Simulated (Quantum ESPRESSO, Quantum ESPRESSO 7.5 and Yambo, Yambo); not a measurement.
**How the form of the self-energy moves the gap of LiH (Fm-3m)**

How much does the gap of LiH (Fm-3m) depend on the approximation to the self-energy?

Program: Quantum ESPRESSO 7.5 and Yambo 5.3.0. Level of theory: PBE and many-body steps on it, plane waves. Results are calculated unless marked as measured.

The database entry behind the starting cell differs from later determinations by our own check (the deuteride, about 0.2 % short), so it need not match the best structure at ambient conditions.

### Step 1. Set-up

Symmetry: Fm-3m, No. 225, cubic system. The conventional cell has a = 4.074 Å, b = 4.074 Å, c = 4.074 Å, α = 90.00°, β = 90.00°, γ = 90.00°. Nearest to Li lie 6 H at 2.04 Å. Nearest to H lie 6 Li at 2.04 Å. Farther neighbours are not listed.

The cell and positions come from the Crystallography Open Database and are kept as given unless a step says otherwise.

### Step 2. Empty states on the mesh, 8×8×8 mesh, 201 bands

This step: Quantum ESPRESSO 7.5; DFT, PBE, plane waves, norm-conserving pseudopotentials.

The sums over transitions need many empty states on a uniform mesh; this step solves for them.

pw.in reads:

```
&control
  calculation = 'nscf'
  prefix = 'x'
  outdir = 'o'
  pseudo_dir = 'pseudo'
/
&system
  ibrav = 0
  nat = 2
  ntyp = 2
  ecutwfc = 66.0
  nbnd = 201
  force_symmorphic = .true.
/
&electrons
  conv_thr = 1e-9
  electron_maxstep = 80
  diago_full_acc = .true.
  diago_thr_init = 5e-6
/
ATOMIC_SPECIES
  Li 6.94 Li.upf
  H 1.008 H.upf
CELL_PARAMETERS angstrom
  0.0000000000 2.0367500000 2.0367500000
  2.0367500000 -0.0000000000 2.0367500000
  2.0367500000 2.0367500000 -0.0000000000
ATOMIC_POSITIONS crystal
  Li 0.0000000000 0.0000000000 0.0000000000
  H 0.5000000000 0.5000000000 0.5000000000
K_POINTS automatic
  8 8 8 0 0 0
```

Launch:

```sh
> OMP_NUM_THREADS=1 mpirun -n 4 pw.x -nk 4 -in pw.in > pw.out
```

The log of the run:

```text
Program PWSCF v.7.5 starts

     This program is part of the open-source Quantum ESPRESSO suite
     for quantum simulation of materials; please cite
         "P. Giannozzi et al., J. Phys.:Condens. Matter 21 395502 (2009);
         "P. Giannozzi et al., J. Phys.:Condens. Matter 29 465901 (2017);
         "P. Giannozzi et al., J. Chem. Phys. 152 154105 (2020);
     in publications or presentations arising from this work. More details at

     Atomic positions and unit cell read from directory:
     o/x.save/

     Message from routine setup:
[...]
302.4139

          k = 0.1768 0.1768-0.1768 (  1022 PWs)   bands (ev):

[...]
149.5177 149.7541 150.2980 155.3991 155.3991 156.9180 158.8296 158.8296
     [... 14 further rows ...]
   284.0699 289.9371 291.6657 291.6657 293.3523 293.3523 293.5305 294.4332
   295.8906

          k = 0.2652 0.2652-0.2652 (  1035 PWs)   bands (ev):

     [... further k-points ...]

     highest occupied, lowest unoccupied level (ev):     0.3929    3.4149

     XML data file, pseudopotentials, collected wavefunctions

=------------------------------------------------------------------------------=
   JOB DONE.
=------------------------------------------------------------------------------=
```

Run time: 18 s. Hardware: 4 MPI ranks of Arm Neoverse V1, shared host; peak memory 0.26 GiB; 70 s of CPU time.

Numbers from this step:

| Property | Result |
| --- | --- |
| gap | 3.022 eV |
| k of the valence top | 0, -0.5, -0.5 |
| k of the conduction bottom | 0, -0.5, -0.5 |
| least direct gap | 3.022 eV |
| k points computed | 29 |
| lowest point of the top converged band, above the valence top | 285.5624 eV |

On this mesh the gap is 3.022 eV.

The density comes from a self-consistent run that is not shown.

### Step 3. Conversion and set-up

This step: Yambo 5.3.0; conversion and set-up on PBE, plane waves, norm-conserving pseudopotentials.

The states are converted to the many-body program's format and the q mesh is built.

Launch:

```sh
> (cd o/x.save; p2y > p2y.log; mv SAVE ../..); yambo > setup.log
```

The log of the run:

```text
 Yambo, version 5.3.0

 [02] CORE Variables Setup
 =========================

  [02.01] Unit cells
  ==================

  Cell kind             :  FCC
  Atoms in the cell     :  Li  H
  number of Li atoms    :  1
  number of H  atoms    :  1

  List of atomic masses
  Mass of Li    :  6.940000
  Mass of H     :  1.008000

  List of atomic coordinates    : [cc]
  Li1       :  0.000000  0.000000  0.000000  order 1
  H1       :  3.848900  3.848900  3.848900  order 2

  Alat factors          :  3.848900  3.848900  3.848900 [a.u.]
  Direct lattice volume :  114.0354 [a.u.]
[...]
Q [ 1]         [rlu]:  0.000000  0.000000  0.000000
 Q [ 2]         [rlu]:  0.24483E-17  0.24483E-17  0.12500
 Q [ 3]         [rlu]:  0.25023E-16 -0.27323E-17  0.25000
[...]
Q [ 8]         [rlu]:  0.80210E-17  0.12500      0.37500
 Q [ 9]         [rlu]:  0.34410E-16  0.12500      0.50000
 Q [10]         [rlu]: -0.97931E-17  0.12500     -0.37500
     [... 17 further rows ...]
 Q [28]         [rlu]:  0.125000 -0.500000 -0.375000
 Q [29]         [rlu]:  0.250000 -0.500000 -0.250000

  [03.01] X indexes
  =================

   [03.01.01] Sigma indexes
   ========================

 [06] Game Over & Game summary
```

### Step 4. G0W0, Godby-Needs plasmon pole

Now the one-shot GW correction: screening in the RPA, then the self-energy of the levels asked for.

This step: G0W0 on PBE, plane waves, norm-conserving pseudopotentials.

gw2.in reads:

```
HF_and_locXC
gw0
dyson
ppa
em1d
rim_cut
RandQpts= 1000000
RandGvec= 1 RL
EXXRLvcs= 66 Ry
VXCRLvcs= 264 Ry
Chimod= "HARTREE"
% BndsRnXp
 1 | 83 |
%
NGsBlkXp= 17 Ry
% LongDrXp
 1 | 1 | 1 |
%
% GbndRnge
 1 | 83 |
%
DysSolver= "n"
ExtendOut
PPAPntXp= 27.21138 eV
% QPkrange
 21 | 21 | 1 | 4 |
 1 | 1 | 1 | 4 |
%
```

Launch:

```sh
> OMP_NUM_THREADS=1 mpirun -n 4 yambo -F gw2.in -J gw2 -C gw2 > gw2.log
```

The log of the run:

```text
 Yambo, version 5.3.0

 [02] CORE Variables Setup
 =========================

  [... cell, symmetries and grids as in the set-up ...]

  [02.05] Energies & Occupations
  ==============================

  [X] === General ===
  [X] Electronic Temperature                        :  0.000000  0.000000 [eV K]
  [X] Bosonic    Temperature                        :  0.000000  0.000000 [eV K]
  [X] Finite Temperature mode                       : no
  [X] El. density                                   :  0.23671E+24 [cm-3]
  [X] Fermi Level                                   :  0.392909 [eV]

  [X] === Gaps and Widths ===
  [X] Conduction Band Min                           :  3.022038 [eV]
  [X] Valence Band Max                              :  0.000000 [eV]
  [X] Filled Bands                                  :  2
  [X] Empty Bands                                   :    3  201
  [X] Direct Gap                                    :  3.022038 [eV]
  [X] Direct Gap localized at k                     :  21
  [X] Indirect Gap                                  :  3.022038 [eV]
  [X] Indirect Gap between kpts                     :  21  21
  [X] Last valence band width                       :  5.253734 [eV]
  [X] 1st conduction band width                     :  12.45368 [eV]

 [03] Transferred momenta grid and indexing
 ==========================================

 IBZ Q-points                                      :  29
 BZ  Q-points                                      :   512

 K/Q-points units:
 rlu = crystal or reduced units; cc = cartesian coordinates; iku = interal k-units

 Q [ 1]         [rlu]:  0.000000  0.000000  0.000000
 Q [ 2]         [rlu]:  0.24483E-17  0.24483E-17  0.12500
 Q [ 3]         [rlu]:  0.25023E-16 -0.27323E-17  0.25000
 Q [ 4]         [rlu]:  0.12904E-16  0.12904E-16  0.37500
 Q [ 5]         [rlu]: -0.97931E-17 -0.97931E-17 -0.50000
 Q [ 6]         [rlu]: -0.72385E-17  0.12500      0.12500
 Q [ 7]         [rlu]:  0.24483E-17  0.12500      0.25000
 Q [ 8]         [rlu]:  0.80210E-17  0.12500      0.37500
 Q [ 9]         [rlu]:  0.34410E-16  0.12500      0.50000
 Q [10]         [rlu]: -0.97931E-17  0.12500     -0.37500
     [... 17 further rows ...]
 Q [28]         [rlu]:  0.125000 -0.500000 -0.375000
 Q [29]         [rlu]:  0.250000 -0.500000 -0.250000

 [04] Coloumb potential Random Integration (RIM)
 ===============================================

  [04.01] RIM initialization
  ==========================

  * Diagonal components only detected *

  8 x (sBL volume)        :  0.033988 [a.u.]
  sBZ random points       :  1000000
  Points outside the sBZ  :   7999624
  RL volume               :  2.175203 [a.u.]
  Integrated volume       :  2.175305 [a.u.]

  [04.02] RIM integrals
  =====================

  Gamma point sphere radius             :  0.058757 [a.u.]
  Points outside the sphere             :   799635
  [Int_sBZ(q=0) 1/q^2]*(Vol_sBZ)^(-1/3) =:  7.763403
                                 should be <:  7.795600

  Summary of Coulomb integrals for non-metallic bands |Q|[au] RIM/Bare

  Q [1] 0.100000E-4 0.995870 * Q [2] 0.176719 1.064378
  Q [6] 0.204058 1.062849 * Q [12] 0.288581 1.025826
  Q [7] 0.338392 1.018699 * Q [3] 0.353439 1.016443
  Q [13] 0.408116 1.012926 * Q [11] 0.444734 1.010601
  Q [22] 0.456287 1.010058 * Q [8] 0.499838 1.008230
  Q [4] 0.530158 1.007314 * Q [14] 0.530158 1.007395
[...]
Q [27] 0.735741 1.003870 * Q [24] 0.763515 1.003627
  Q [26] 0.783699 1.003328 * Q [21] 0.816231 1.003325
  Q [28] 0.841352 1.003151 * Q [20] 0.865744 1.002775
  Q [29] 0.912574 1.002695

 [WARNING] [Xp] User bands 1-83 break level degeneracy

 [05] Dipoles
 ============

  [05.01] Setup: observables and procedures
  =========================================

 [06] Dynamic Dielectric Matrix (PPA)
 ====================================

 [WR./gw2//ndb.pp]---------------------------------------------------------------
  Brillouin Zone Q/K grids (IBZ/BZ)                :    29   512    29   512
  RL vectors                                       :  1459 [WF]
  Coulomb cutoff potential                         : none
  Electronic Temperature                           :  0.000000 [K]
  Bosonic    Temperature                           :  0.000000 [K]
  PPA    diel. fun.  energies                      : Perdew, Burke & Ernzerhof(X)+Perdew, Burke & Ernzerhof(C)
  wavefunctions                                    : Perdew, Burke & Ernzerhof(X)+Perdew, Burke & Ernzerhof(C)
  Global Gauge                                     : length
  X matrix size                                    :  169
  X band range                                     :    1   83
  X e/h energy range                               : -1.000000 -1.000000 [eV]
  X Time ordering                                  : R
  X Hxc Kernel                                     : HARTREE
  X Drude frequency                                :  0.000000  0.000000
  X poles                                          :  100.0000 [o/o]
  RL vectors in the sum                            :  1459
  [r,Vnl] included                                 : yes
  Field direction                                  :  0.577350E-5  0.577350E-5  0.577350E-5
  BZ energy Double Grid                            : no
  BZ energy DbGd points                            : 0
  BZ Q point size factor                           : -1.000000
  X Optical Averaged directions                    : none

 [07] Local Exchange-Correlation + Non-Local Fock
 ================================================

 [VXC] Plane waves :   8363
 [EXS] Plane waves :  1067

 QP @ state[ 1 ] K range:  1  1
 QP @ state[ 1 ] b range:   1   4
 QP @ state[ 2 ] K range:  21  21
 QP @ state[ 2 ] b range:   1   4

 [xc] Functional : Perdew, Burke & Ernzerhof(X)+Perdew, Burke & Ernzerhof(C)
 [xc] LIBXC used to calculate xc functional

 [xc] E_xc :  -2.052842 [Ha]
      E_xc :  -4.105684 [Ry]

  Local XC kind (lXC) : Perdew, Burke & Ernzerhof(X)+Perdew, Burke & Ernzerhof(C)
  Non-Local XC kind (nlXC) : Hartree-Fock

  Corrections @ K [1] :  [eV]
 <1|nlXC|1> = -39.69450  0.18072E-16 <1|lXC|1> = -25.62566 -0.18690E-15
 <2|nlXC|2> = -15.59523  0.49486E-17 <2|lXC|2> = -9.916457 -0.94426E-16
 <3|nlXC|3> = -4.656642  0.45068E-18 <3|lXC|3> = -11.71818 -0.94467E-16
 <4|nlXC|4> = -2.440415 -0.35444E-18 <4|lXC|4> = -8.963783 -0.28336E-15

  Corrections @ K [21] :  [eV]
 <1|nlXC|1> = -39.75562 -0.49041E-17 <1|lXC|1> = -25.70812 -0.10344E-17
 <2|nlXC|2> = -14.46983 -0.90200E-17 <2|lXC|2> = -11.30619  0.18880E-15
 <3|nlXC|3> = -3.748257  0.14762E-17 <3|lXC|3> = -7.647618  0.23605E-16
 <4|nlXC|4> = -2.678134  0.24762E-18 <4|lXC|4> = -8.235377 -0.47204E-16

 [08] Dyson equation: Newton solver
 ==================================

  [08.01] G0W0 (W PPA)
  ====================

  [  GW  ] Bands range     :    1   83
  [GW/PPA] G damping       :  0.100000 [eV]

  QP @ state[ 1 ] K range:  1  1
  QP @ state[ 1 ] b range:   1   4
  QP @ state[ 2 ] K range:  21  21
  QP @ state[ 2 ] b range:   1   4

   Sc/G bands                                       :    1   83
   Sc/G damping                                     :  0.100000 ev
   Sc bands terminator                              : no
   Sx RL components                                 :  1067

   QP @ state[ 1 ] K range                          :  1  1
   QP @ state[ 1 ] b range                          :   1   4
   QP @ state[ 2 ] K range                          :  21  21
   QP @ state[ 2 ] b range                          :   1   4
   GF energies kind                                 : Perdew, Burke & Ernzerhof(X)+Perdew, Burke & Ernzerhof(C)
   GF WF`s kind                                     : Perdew, Burke & Ernzerhof(X)+Perdew, Burke & Ernzerhof(C)
   Xs energies kind                                 : Perdew, Burke & Ernzerhof(X)+Perdew, Burke & Ernzerhof(C)
   Xs WF`s kind                                     : Perdew, Burke & Ernzerhof(X)+Perdew, Burke & Ernzerhof(C)

 [11] Game Over & Game summary
```

This step gave:

```yaml
g0w0_gap_on_the_points_computed: 4.968 eV
starting_gap_on_the_mesh: 3.022 eV
k_of_the_valence_top: 0, -0.5, -0.5
k_of_the_conduction_bottom: 0, -0.5, -0.5
least_direct_g0w0_gap_on_the_computed_points: 4.968 eV
z_at_the_valence_top: 0.7817
z_at_the_conduction_bottom: 0.8195
```

The gap on the mesh goes from 3.02 eV to 4.97 eV, a correction of +1.95 eV.

(Continued in part 2 of 2.)

[Paths, hosts, dates, memory and timing lines, banners, echoed tables and standing remarks are left out of the program output.]

[Logs are printed without paths, hosts, clocks, repeated set-up lines and the standing remarks that a program may print on its own settings, such as how far it seeks lower states.]

[Runs of the session that timed out or met a known fault of the program may be left out.]

[Hosts, paths, dates, database ids (printed as entryN), source tags and the programs' standing remarks are cut or masked in the printed files.]
